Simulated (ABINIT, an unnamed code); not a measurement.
Planning a run of ABINIT 10.8.3 on BaSnF6 (R-3). The input:

```
acell 3*1.0 Angstrom
rprim 
  3.701286472037 2.136938740979 2.468737320700
  -3.701286472037 2.136938740979 2.468737320700
  0.000000000000 -4.273877481957 2.468737320700
ntypat 3
znucl 56 50 9
natom 8
typat 1 2 3 3 3 3 3 3
xred 
  0.000000000000 0.000000000000 0.000000000000
  0.500000000000 0.500000000000 0.500000000000
  0.270237980000 0.163880790000 0.569378450000
  0.569378450000 0.270237980000 0.163880790000
  0.836119210000 0.430621550000 0.729762020000
  0.430621550000 0.729762020000 0.836119210000
  0.729762020000 0.836119210000 0.430621550000
  0.163880790000 0.569378450000 0.270237980000
pp_dirpath "pseudos"
pseudos "Ba.upf, Sn.upf, F.upf"
ecut 36
ngkpt 2 2 2
nshiftk 1
shiftk 0 0 0
kptopt 1
chksymbreak 0
iscf -2
irdden 1
istwfk *1
nband 245
nbdbuf 22
tolwfr 1e-09
nstep 60
prtvol 0
indata_prefix "in"
outdata_prefix "out"
tmpdata_prefix "tmp"
```

```sh
OMP_NUM_THREADS=1 mpirun -n 4 abinit run.abi > log
```

Q: How long will it take on 4 MPI ranks of Arm Neoverse V2, shared host, and how much memory?

It took 86 s; on shared hardware allow 43 s to 2.9 min. Peak host memory was 0.53 GiB.

[Paths, hosts, dates, memory and timing lines, banners, echoed tables and standing remarks are left out of the program output.]

[Logs are printed without paths, hosts, clocks, repeated set-up lines and the standing remarks that a program may print on its own settings, such as how far it seeks lower states.]

[Runs of the session that timed out or met a known fault of the program may be left out.]

[Hosts, paths, dates, database ids (printed as entryN), source tags and the programs' standing remarks are cut or masked in the printed files.]

[G0W0 gaps are taken among the corrected bands and points alone; a level outside them can change the order at an edge.]

[Where the unnamed code stands beside ABINIT at settings called matched, ABINIT's density can come from a denser mesh and the files from another edition; pairs whose starting gaps differed by over 0.03 eV were left out, so agreement reads better than it is.]
